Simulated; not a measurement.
# Quasiparticle gap of GaS (layers cut from the bulk crystal)

Wanted: the fundamental gap of GaS (layers cut from the bulk crystal) with a many-body correction, and what it costs.

Main program and level: unnamed code; PBEsol, then G0W0 on it, plane waves, PAW.

### Step 1. Set-up

The cell holds 4 atoms: 2 S and 2 Ga. Cell: a = 3.604 Å, b = 3.604 Å, c = 36.300 Å, α = 90.0°, β = 90.0°, γ = 120.0°. It derives from GaS. Vacuum lies along c.

The start is a generated structure, not a measured one. At the settings of the band run the largest force is still 0.05 eV/Å. The Coulomb interaction is cut off across the vacuum.

### Step 2. Relaxation

A relaxation at this level of theory: leftover forces would pass straight into the levels.

This step: DFT, PBEsol-D3(BJ), plane waves, PAW; PAW set soft_1.

Contents of input.yaml:

```yaml
crystal:
  lattice:
    - [3.6036486935, 0.0, 0.0]
    - [-1.8018243468, 3.120851315, 0.0]
    - [0.0, 0.0, 36.3]
  atoms:
    - { symbol: S, position: [0.76194846, 0.23805154, 0.4370882053] }
    - { symbol: Ga, position: [0.0952818, 0.9047182, 0.4664421526] }
    - { symbol: Ga, position: [0.0952818, 0.9047182, 0.5335578474] }
    - { symbol: S, position: [0.42861513, 0.57138487, 0.5629117947] }
  periodic: [true, true, false]
kpoints:
  mp_grid: { grid: [6, 6, 1] }
hamiltonian:
  xc: pbesol
  dispersion: d3bj
  pseudopotentials: { kind: paw, paw: { folder: soft_1 }, xc_functional: pbe }
scf:
  occupations: { method: fermi_dirac, width: 0.02 }
relax:
  f_tol: 0.01
  max_steps: 100
  cell: {}
```

Command:

```
$ dft run input.yaml --threads 4 --pin off --max-ram 17510MiB --backend cpu --events-out ev --progress --plain --runs-dir out
```

Numbers of over 12 decimals in the logs are rounded to 6 here.

What it wrote:

```text
Engine: dft, aarch64-unknown-linux-gnu
Pseudopotentials: kind: paw
Pseudopotential: S, paw, valence charge 6, recommended cutoff 420 eV (normal), soft_1/S.paw
Pseudopotential: Ga, paw, valence charge 13, recommended cutoff 420 eV (normal), soft_1/Ga.paw
Functional definition: PBEsol
  exchange = pbesol_x
  correlation = pbesol_c
Crystal: 4 atoms, lattice volume = 408.246 Å³
Basis set: ecut = 420 eV, 7873 PW (Γ), exchange–correlation on 50×50×486 points (8 copies of the dense FFT grid, shifted against one another)
Bands: 23, of which v1, the nominal top of the filled ones, is band 19 counted from 1 (18 counted from 0)
Symmetry: 12 space group operations
Space group: P-3m1 (ITA 164), of the structure as read, at distance tolerance 7.4e-5 Å
k-points: 7 of 36
Non-local potential: S, projectors of the file, l = 0: 2, l = 1: 2, l = 2: 1
Non-local potential: Ga, projectors of the file, l = 0: 2, l = 1: 2, l = 2: 3, l = 3: 1
PAW form: soft (Blöchl's): semilocal exchange-correlation on the pseudo side does not see the compensation charge
PAW frozen core: S, regenerated for the run's functional, and the local potential with it (the file was generated under x = pbe(κ = 0.804, μ = 0.219515), c = pbe(β = 0.066725))
PAW frozen core: Ga, regenerated for the run's functional, and the local potential with it (the file was generated under x = pbe(κ = 0.804, μ = 0.219515), c = pbe(β = 0.066725))
PAW one-centre angular grid: S, 110 points (default); XC on 64 Gauss nodes
PAW one-centre angular grid: Ga, 590 points (default); XC on 64 Gauss nodes
Initial density: superposition of atomic densities (neutral atoms: chi_scale 0, normalization atom)
Initial wavefunctions: pseudopotential atomic-orbital guess
Functional: x = pbesol(κ = 0.804, μ = 0.123457), c = pbesol(β = 0.046)
SCF iter   1: F=—  HF=-9259.881018 eV  |F-HF|=—  |Δ(HF+E_count)|=         —  Δρ=1.94e-2  dr2=1.64e0  ethr=3.10e-3  ⟨swp⟩=14.0  Hψ=1289  notcnv=0
preconditioner: auto → Resta (q_TF=auto, 1.837 Å⁻¹)  ε∞=1.7  [insulator: Δε(μ)=2.469 eV  Ē_g=13.657 eV  σ=0.020 eV  W_gap=1.00  n_scr=20 (ndim 8)  ℏωp=11.3 eV  f_vac=0.763  D(μ)=0.00/eV (n_scr^D=0)  ε∞_Penn≈1.7  vacuum switching on, ρ_ref=1.4e-2 e/Å³]
SCF iter   2: F=—  HF=-9259.505728 eV  |F-HF|=—  |Δ(HF+E_count)|=   3.75e-1  Δρ=1.03e-2  dr2=3.59e-1  ethr=3.10e-3  ⟨swp⟩=4.9  Hψ=456  notcnv=0
SCF iter   3: F=—  HF=-9259.479574 eV  |F-HF|=—  |Δ(HF+E_count)|=   2.62e-2  Δρ=4.43e-3  dr2=1.20e-1  ethr=9.44e-4  ⟨swp⟩=4.3  Hψ=390  notcnv=0
SCF iter   4: F=—  HF=-9259.460585 eV  |F-HF|=—  |Δ(HF+E_count)|=   1.90e-2  Δρ=1.34e-3  dr2=5.15e-3  ethr=3.16e-4  ⟨swp⟩=4.0  Hψ=402  notcnv=0
SCF iter   5: F=—  HF=-9259.461294 eV  |F-HF|=—  |Δ(HF+E_count)|=   7.09e-4  Δρ=3.54e-4  dr2=3.11e-4  ethr=1.35e-5  ⟨swp⟩=2.9  Hψ=347  notcnv=0
SCF iter   6: F=—  HF=-9259.461174 eV  |F-HF|=—  |Δ(HF+E_count)|=   1.21e-4  Δρ=1.15e-4  dr2=3.79e-5  ethr=8.19e-7  ⟨swp⟩=2.9  Hψ=370  notcnv=0
SCF iter   7: F=—  HF=-9259.461254 eV  |F-HF|=—  |Δ(HF+E_count)|=   8.01e-5  Δρ=2.43e-5  dr2=3.12e-6  ethr=9.99e-8  ⟨swp⟩=3.4  Hψ=348  notcnv=0
SCF iter   8: F=—  HF=-9259.461255 eV  |F-HF|=—  |Δ(HF+E_count)|=   9.16e-7  Δρ=5.97e-6  dr2=1.28e-7  ethr=8.22e-9  ⟨swp⟩=3.1  Hψ=339  notcnv=0
SCF iter   9: F=-9259.461255 eV  HF=-9259.461255 eV  |F-HF|=2.75e-9  |Δ(HF+E_count)|=   1.49e-7  Δρ=1.07e-6  dr2=5.03e-9  ethr=2.63e-10  ⟨swp⟩=6.6  Hψ=782  notcnv=0
SCF 1 converged in 9 iterations: F = -9259.461255 eV  dr2 = 5.03e-9
  greatest PAW one-centre occupation: 0.995 electrons in one spin orbital (limit 2), on the Ga atom at site 2 (counted from 0), in its partial waves of l = 2
relax step   1: F+E_penalty+E_count = -9259.46125473 eV  Δ(F+E_penalty+E_count) = +0.000e0 eV  max|allowed force component| = 9.248e-2 eV/Å  Δτ_max = 0.0000 Å  P = -1.644 N/m  Ω = 408.246 Å³  fix = [c, alpha, beta]  reactions: c -0.000 N/m  (9 SCF iters, dr2 threshold 1.00e-7 eV, accepted)
[...]
relax step   2: F+E_penalty+E_count = -9259.47746016 eV  Δ(F+E_penalty+E_count) = -1.621e-2 eV  max|allowed force component| = 8.741e-2 eV/Å  Δτ_max = 0.0198 Å  P = -0.749 N/m  Ω = 399.673 Å³  energy of the carried Pulay correction = +3.164e-4 eV  fix = [c, alpha, beta]  reactions: c -0.000 N/m  (6 SCF iters, dr2 threshold 4.00e-7 eV, accepted)
[...]
relax step   3: F+E_penalty+E_count = -9259.47892468 eV  Δ(F+E_penalty+E_count) = -1.465e-3 eV  max|allowed force component| = 1.070e-1 eV/Å  Δτ_max = 0.0123 Å  P = +0.414 N/m  Ω = 394.828 Å³  energy of the carried Pulay correction = +4.983e-4 eV  fix = [c, alpha, beta]  reactions: c +0.000 N/m  (5 SCF iters, dr2 threshold 4.00e-7 eV, accepted)
[...]
relax step   4: F+E_penalty+E_count = -9259.48023983 eV  Δ(F+E_penalty+E_count) = -1.315e-3 eV  max|allowed force component| = 3.918e-3 eV/Å  Δτ_max = 0.0107 Å  P = -0.004 N/m  Ω = 395.743 Å³  energy of the carried Pulay correction = +4.637e-4 eV  fix = [c, alpha, beta]  reactions: c -0.000 N/m  (5 SCF iters, dr2 threshold 4.00e-7 eV, accepted)
[...]
relax step   5: F+E_penalty+E_count = -9259.47977346 eV  Δ(F+E_penalty+E_count) = +4.664e-4 eV  max|allowed force component| = 3.921e-3 eV/Å  Δτ_max = 0.0000 Å  P = -0.004 N/m  Ω = 395.743 Å³  fix = [c, alpha, beta]  reactions: c -0.000 N/m  stress off target by 3.60e-3 N/m on what of the cell is left free  SCF on the basis re-selected at this cell (its energy is not comparable with the rows above)  (8 SCF iters)
basis re-selected at this cell: Δ(F+E_penalty+E_count) = +4.664e-4 eV, ΔP = -0.000 N/m vs the last step (what re-selecting the basis moved, of the pressure what is left beyond the Pulay correction that the steps carried, after the strain that the cell walked since its last selection, with what the two solves' SCF thresholds leave and, on support functions, any second-order correction that the steps lacked; it is no measure of the basis error at this ecutwfc). The dense FFT grid was sized anew with the basis: this SCF ran on 24×24×243 points, the steps before it on 25×25×243, so part of this shift can come from that change (see relax.cell in the input reference). [rest of the remark cut]
SCF converged after 8 iterations
Free energy (F): -9259.479773 eV
Harris-Foulkes:  -9259.479773 eV  (|F-HF|=9.09e-12)
Internal energy: -9259.479773 eV  (E = F + TS)
E sigma→0 (E₀):  -9259.479773 eV
Fermi energy:    -4.924322 eV
--- Per-component energies (eV) ---
  E_band       = -610.165137
  E_kinetic    = 435.069981
  E_local      = -88557.879133  (includes V_loc(G=0)·N_el)
  E_nonlocal   = -114.525752
  E_hartree    = 44368.836387
  E_xc         = -301.515553
  E_vxc        = -276.972037  (∫ρ·V_xc dr)
  E_paw        = -5088.724986  (= ΣΔE_a)
  E_vpaw       = -833.530603  (= ΣTr[D̂ρ^β])
  E_aug_tail   = -0.000422  (compensation charges beyond the density's cutoff)
  E_ewald      = 39998.111571
  E_disp       = -0.701723  (pairwise vdW)
  E_core_change = 1.849857  (= ΣΔE_core)
  E_smearing   = -0.000000  (= −TS)
  E_closure    = -0.000000  (closes the sum)
  Σ components = -9259.479773   (vs F -9259.479773, Δ=0.00e0)
--- Forces (eV/Å), atoms counted from 1 ---
  atom   1  S     -0.00000000    -0.00000000     0.00385050
  atom   2  Ga    -0.00000000    -0.00000000    -0.00392133
  atom   3  Ga     0.00000000     0.00000000     0.00392133
  atom   4  S      0.00000000     0.00000000    -0.00385050
  max |Σ_I F_I| component: 1.16e-17 eV/Å
--- 2D stress c σ (N/m, compression-positive) ---
       -0.003601      -0.000000       0.000000
       -0.000000      -0.003601       0.000000
        0.000000       0.000000      -0.000000
  P = ½ c Tr σ = -0.0036 N/m
--- Relaxed structure (4 steps of the walk, 4 accepted, 1 SCFs on fresh bases) ---
  F+E_penalty+E_count = -9259.47977346 eV   max|allowed force component| = 3.921e-3 eV/Å   (the final SCF, on the basis selected at the relaxed cell)
  cell:  # Å, volume = 395.7431 Å³
    - [3.548036, 2.8422107237343426e-11, 0]
    - [-1.774018, 3.072690, 0]
    - [0, 0, 36.3]
  atoms:
    - { symbol: S, position: [0.761948, 0.238052, 0.436587] }
    - { symbol: Ga, position: [0.095282, 0.9047182025, 0.466667] }
    - { symbol: Ga, position: [0.095282, 0.9047182025, 0.533333] }
    - { symbol: S, position: [0.428615, 0.571385, 0.563413] }
```

It took 6.1 s on 4 threads of Arm Neoverse V2, shared host; peak memory 0.66 GiB; 22 s of CPU time.

Relaxation path:

```
step  energy less that of the first step (eV)  largest force component (eV/Å)  volume (Å³)
   1                                   0.0000                          0.0925       408.25
   2                                  -0.0162                          0.0874       399.67
   3                                  -0.0177                          0.1070       394.83
   4                                  -0.0190                          0.0039       395.74
  5*                                  -0.0185                          0.0039       395.74
```

Relaxation steps marked * repeat the geometry before them on a plane-wave basis chosen anew for their cell, so energy and pressure can jump there.

The run keeps the 12 symmetry operations that it works with, so distortions that break them were not tested.

```
cell as run  before  after  change
      a (Å)   3.604  3.548  -1.5 %
      b (Å)   3.604  3.548  -1.5 %
```

The atoms that moved most (Å, along periodic axes as changes of fractional coordinates times the final cell, across vacuum about the mean position):

```
atom     dx     dy      dz  length
  S1  0.000  0.000  -0.018   0.018
  S4  0.000  0.000   0.018   0.018
 Ga2  0.000  0.000   0.008   0.008
 Ga3  0.000  0.000  -0.008   0.008
```

Final coordinates:

```cif
data_structure
_symmetry_space_group_name_H-M 'P 1'
_symmetry_Int_Tables_number 1
_cell_length_a 3.5480
_cell_length_b 3.5480
_cell_length_c 36.3000
_cell_angle_alpha 90.000
_cell_angle_beta 90.000
_cell_angle_gamma 120.000
_cell_volume 395.74
loop_
_atom_site_label
_atom_site_type_symbol
_atom_site_fract_x
_atom_site_fract_y
_atom_site_fract_z
_atom_site_occupancy
S1 S 0.76195 0.23805 0.43659 1
Ga2 Ga 0.09528 0.90472 0.46667 1
Ga3 Ga 0.09528 0.90472 0.53333 1
S4 S 0.42862 0.57138 0.56341 1
```

### Step 3. Bands along the symmetry lines

Levels along a band path, at the cheap level, show where the edges lie and whether the meshes to come will hold them.

This step: DFT, PBEsol, plane waves, PAW; PAW set soft_1.

The cell differs from the one that the last finished run ended in (c 36.300 → 32.400 Å).

Contents of input.yaml:

```yaml
crystal:
  lattice:
    - [3.5480362344, 0.0, 0.0]
    - [-1.7740181172, 3.0726895126, 0.0]
    - [0.0, 0.0, 32.4]
  atoms:
    - { symbol: S, position: [0.7619484642, 0.2380515358, 0.4289534017] }
    - { symbol: Ga, position: [0.0952817975, 0.9047182025, 0.4626543761] }
    - { symbol: Ga, position: [0.0952817975, 0.9047182025, 0.5373456239] }
    - { symbol: S, position: [0.4286151308, 0.5713848692, 0.5710465983] }
  periodic: [true, true, false]
kpoints:
  mp_grid: { grid: [6, 6, 1] }
  band_path:
    path:
      - [0, 0, 0]
      - [0.5, 0, 0]
      - [0.3333333333333, 0.3333333333333, 0]
      - [0, 0, 0]
    npoints: 10
hamiltonian:
  xc: pbesol
  pseudopotentials: { kind: paw, paw: { folder: soft_1 }, xc_functional: pbe }
scf:
  occupations: { method: fermi_dirac, width: 0.02 }
  n_extra_bands: 5
output:
  eigenvalues: true
  forces: true
  stress: true
  write_density: true
  write_potential: true
  elf: true
  volumetric_format: npy
```

What it wrote:

```text
[...]
Crystal: 4 atoms, lattice volume = 353.225 Å³
Basis set: ecut = 420 eV, 6811 PW (Γ), exchange–correlation on 48×48×450 points (8 copies of the dense FFT grid, shifted against one another)
Bands: 24, of which v1, the nominal top of the filled ones, is band 19 counted from 1 (18 counted from 0)
Symmetry: 12 space group operations
[...]
k-points: 7 of 36
[...]
SCF iter   1: F=—  HF=-9259.193066 eV  |F-HF|=—  |Δ(HF+E_count)|=         —  Δρ=2.08e-2  dr2=1.61e0  ethr=3.10e-3  ⟨swp⟩=14.7  Hψ=1321  notcnv=0
[...]
SCF iter   8: F=-9258.778051 eV  HF=-9258.778051 eV  |F-HF|=1.10e-7  |Δ(HF+E_count)|=   1.25e-6  Δρ=5.57e-6  dr2=8.18e-8  ethr=2.63e-10  ⟨swp⟩=24.1  Hψ=2121  notcnv=0
SCF 1 converged in 8 iterations: F = -9258.778051 eV  dr2 = 8.18e-8
[...]
NSCF: frozen V_eff on 31 k-points
SCF converged after 8 iterations
Free energy (F): -9258.778051 eV
[...]
Internal energy: -9258.778051 eV  (E = F + TS)
E sigma→0 (E₀):  -9258.778051 eV
Fermi energy:    -4.924672 eV
[...]
--- Forces (eV/Å), atoms counted from 1 ---
  atom   1  S     -0.00000000     0.00000000    -0.05137733
  atom   2  Ga     0.00000000     0.00000000    -0.03255251
  atom   3  Ga     0.00000000    -0.00000000     0.03255251
  atom   4  S     -0.00000000    -0.00000000     0.05137733
  max |Σ_I F_I| component: 1.39e-17 eV/Å
--- 2D stress c σ (N/m, compression-positive) ---
        1.046840      -0.000000       0.000000
        0.000000       1.046840       0.000000
        0.000000       0.000000       0.000000
  P = ½ c Tr σ = 1.0468 N/m
--- Band table (eV; the first three rows and the last of 7) ---
  k-point 0: bands = [... 15 lower, -7.0132, -6.9398, -6.9398, -6.3805, -3.5583, -2.4546, -0.8060, -0.8060, ... 1 higher]
  k-point 1: bands = [... 15 lower, -8.3695, -7.4444, -7.3046, -6.2706, -2.7132, -1.9364, -1.4147 (-1.4147°), -0.3750, ... 1 higher]
  k-point 2: bands = [... 15 lower, -8.5953, -8.1204, -7.9123, -6.6442, -3.4554, -2.8088, -2.2142, -0.1756, ... 1 higher]
  k-point 6: bands = [... 15 lower, -10.3730, -8.1903, -8.1903, -7.6744, -2.8480, -2.8480, -2.2465, 1.2265, ... 1 higher]
  ° read free of the cell's end (the report's vacuum.weakly_bound_levels)
```

Elapsed: 3.1 s, on 4 threads; peak memory 0.62 GiB.

This step gave:

```
filled bands                    : 19
gap                             : 2.672 eV
valence top at                  : k = (0.100, 0.100, 0.000)
conduction bottom at            : M
least direct gap                : 2.822 eV
cell height                     : 32.4 Å
thickness between outer atoms   : 4.604 Å
ionisation potential (top face) : 6.263 eV
electron affinity (top face)    : 3.591 eV
```

The gap is indirect, with the least direct gap 0.15 eV higher.

The electronic bands at the labelled points (eV, zero at the top of the highest nominally filled band):

```
  point  band 16  band 17  band 18  band 19  band 20  band 21  band 22  band 23
      Γ    -0.75    -0.68    -0.68    -0.12     2.70     3.81     5.46     5.46
halfway    -2.45    -1.54    -1.36    -0.09     3.18     3.97     4.55     6.08
      M    -2.57    -2.14    -1.91    -0.94     2.67     2.86     3.49     6.00
halfway    -3.26    -2.33    -2.14    -1.01     2.97     3.78     4.28     5.44
      K    -4.11    -1.93    -1.93    -1.41     3.42     3.42     4.02     7.49
halfway    -2.34    -2.15    -2.11    -0.12     3.80     4.14     4.90     5.97
      Γ    -0.75    -0.68    -0.68    -0.12     2.70     3.81     5.46     5.46
```

Valence density in the ca plane at fractional y = 0.905, with atoms of Ga within 0.2 Å of it. It is the smooth field of the valence electrons, not physical close to the nuclei.

Ten steps, logarithmic in the rise over the least value, from '0' (0 e/Å³) to '9' (29 e/Å³), each cell a mean:
```
00000000000000000000012432111343110000000000
00000000000000000000111111000111111000000000
00000000000000000001111100000011111000000000
00000000000000000001111100000001111100000000
00000000000000000001111100000011111000000000
00000000000000000000111111001111111000000000
00000000000000000000013552112454210000000000
00000000000000000000015995223798310000000000
00000000000000000000015984223797310000000000
```
Columns run along c (16.0 Å, from fractional 0.20 to 0.69 of the cell), rows up along a (3.5 Å). Atoms in or near the plane, at fractional coordinates: Ga at (0.46, 0.10), Ga at (0.54, 0.10).

ELF in the ca plane at fractional y = 0.905, with atoms of Ga within 0.2 Å of it. It is the smooth field of the valence electrons, not physical close to the nuclei.

Ten even steps from '0' (0.00) to '9' (0.74), each cell a mean:
```
00000000000000000012333224785322333100000000
00000000000000001356775334564334677532000000
00000000000000013689998532111247999874200000
00000000000000014799998631000247999985210000
00000000000000013579998532222246899864200000
00000000000000001245664334675334576431000000
00000000000000000012332123785212332100000000
00000000000000000001221002684000221000000000
00000000000000000001221002684100221000000000
```
Columns run along c (16.0 Å, from fractional 0.20 to 0.69 of the cell), rows up along a (3.5 Å). Atoms in or near the plane, at fractional coordinates: Ga at (0.46, 0.10), Ga at (0.54, 0.10).

(Continued in part 2 of 2.)

[Paths, hosts, dates, memory and timing lines, banners, echoed tables and standing remarks are left out of the program output.]

[Logs are printed without paths, hosts, clocks, repeated set-up lines and the standing remarks that a program may print on its own settings, such as how far it seeks lower states.]

[Runs of the session that timed out or met a known fault of the program may be left out.]

[Cells called generated may have been cut or substituted from an entry of the Crystallography Open Database or the Materials Project.]

[Hosts, paths, dates, database ids (printed as entryN), source tags and the programs' standing remarks are cut or masked in the printed files.]
